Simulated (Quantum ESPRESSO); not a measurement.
Consider NdO (Fm-3m).

```cif
data_structure
_symmetry_space_group_name_H-M 'P 1'
_symmetry_Int_Tables_number 1
_cell_length_a 3.5720
_cell_length_b 3.5720
_cell_length_c 3.5720
_cell_angle_alpha 60.000
_cell_angle_beta 60.000
_cell_angle_gamma 60.000
_cell_volume 32.23
loop_
_atom_site_label
_atom_site_type_symbol
_atom_site_fract_x
_atom_site_fract_y
_atom_site_fract_z
_atom_site_occupancy
Nd1 Nd 0.00000 0.00000 0.00000 1
O2 O 0.50000 0.50000 0.50000 1
```

Absorber: atom 1, with 6 O at 2.53 Å (octahedral, site symmetry m-3m). Method: Quantum ESPRESSO XSpectra, LDA, excited-electron core hole (neutral cell), 12-atom cell with 6.2 Å between holes, 4×5×5 k points, dipole transitions, Lorentzian half width 1.82 eV (not a setting of the program: the run's 0.4 eV curve was folded afterwards with a further Lorentzian), without spin-orbit coupling.

Q: Where do the maxima of the Nd L₃ edge fall?

Main maxima up to 30 eV above the zero (height): 3.0 eV (2.05). At an L edge the dipole rule selects empty d (and weakly s) states on the absorber, and the strong line at the onset measures the empty part of its d band. 

The Nd L₃ spectrum (energy from the energy zero of the input (xe0, at the border of filled and empty states); intensity scaled to a mean of 1 over the first 20 eV; folded afterwards to Lorentzian half width 1.82 eV; the points at xe0, where the cut of filled states can leave a spike, are interpolated):

| E (eV) | intensity |
| --- | --- |
| -2.0 | 0.43 |
| -1.4 | 0.55 |
| -0.8 | 0.71 |
| -0.2 | 0.93 |
| 0.4 | 1.18 |
| 1.0 | 1.44 |
| 1.6 | 1.70 |
| 2.2 | 1.93 |
| 2.8 | 2.04 |
| 3.4 | 2.00 |
| 4.0 | 1.83 |
| 4.6 | 1.63 |
| 5.2 | 1.45 |
| 5.8 | 1.27 |
| 6.4 | 1.10 |
| 7.0 | 0.96 |
| 7.6 | 0.85 |
| 8.2 | 0.78 |
| 8.8 | 0.73 |
| 9.4 | 0.70 |
| 10.0 | 0.69 |
| 10.6 | 0.69 |
| 11.2 | 0.70 |
| 11.8 | 0.70 |
| 12.4 | 0.69 |
| 13.0 | 0.67 |
| 13.6 | 0.65 |
| 14.2 | 0.64 |
| 14.8 | 0.65 |
| 15.4 | 0.67 |
| 16.0 | 0.69 |
| 16.6 | 0.69 |
| 17.2 | 0.69 |
| 17.8 | 0.67 |
| 18.4 | 0.67 |
| 19.0 | 0.67 |
| 19.6 | 0.67 |
| 20.2 | 0.67 |
| 20.8 | 0.68 |
| 21.4 | 0.68 |
| 22.0 | 0.68 |
| 22.6 | 0.67 |
| 23.2 | 0.67 |
| 23.8 | 0.66 |
| 24.4 | 0.66 |
| 25.0 | 0.66 |
| 25.6 | 0.67 |
| 26.2 | 0.68 |
| 26.8 | 0.72 |
| 27.4 | 0.77 |
| 28.0 | 0.82 |
| 28.6 | 0.88 |
| 29.2 | 0.92 |
| 29.8 | 0.94 |
| 30.4 | 0.95 |
| 31.0 | 0.94 |
| 31.6 | 0.93 |

Only the L₃ part is meant: spin–orbit coupling of the core level isn't computed and the L₂ copy isn't added. The run has no spin polarisation, although Nd can carry a moment. Lanthanide 4f electrons are frozen in the core. The unit cell's mesh shows no gap over 0.35 eV. That is right for a metallic compound; for a small-gap or correlated insulator it would be the fault of the functional or of the assumed magnetic order, and the hole would be screened too well. The holes are only 6.2 Å apart, so the shape is probably not converged with cell size; no larger cell was run here. The structure is a computed Materials Project entry and may be a hypothetical form.

Wall times of the underlying runs (LDA, NdO, cutoff 47 Ry), all on 4 MPI ranks of Arm Neoverse V2, shared host:

| program | run | atoms | k-mesh | core hole | wall time |
| --- | --- | --- | --- | --- | --- |
| Quantum ESPRESSO's pw.x | SCF | 2 | 9×9×9 | – | 4.5 s |
| Quantum ESPRESSO's pw.x | SCF | 12 | 5×5×5 | XCH | 2.7 min |
| Quantum ESPRESSO's xspectra.x | absorption spectrum | 12 | 4×5×5 | XCH | 13 min |

Each time is that of one step. Some steps read the files of earlier runs, which need not all be listed here.

[Banner, clock and machine lines of the logs are left out without a mark of their own.]

[Logs are printed without paths, hosts, clocks, repeated set-up lines and the standing remarks that a program may print on its own settings, such as how far it seeks lower states.]

[Hosts, paths, dates, database ids (printed as entryN), source tags and the programs' standing remarks are cut or masked in the printed files.]

[Lists of maxima count a maximum above −3 eV only where it reaches 4 % of the highest in the window and stands out from its surroundings by 2 % of it (1.5 % where it reaches 55 %); shoulders and weaker maxima are passed over, and of the rest the first, up to two pre-edge ones and the few strongest are named.]

[This study's Quantum ESPRESSO runs used version 7.5.]
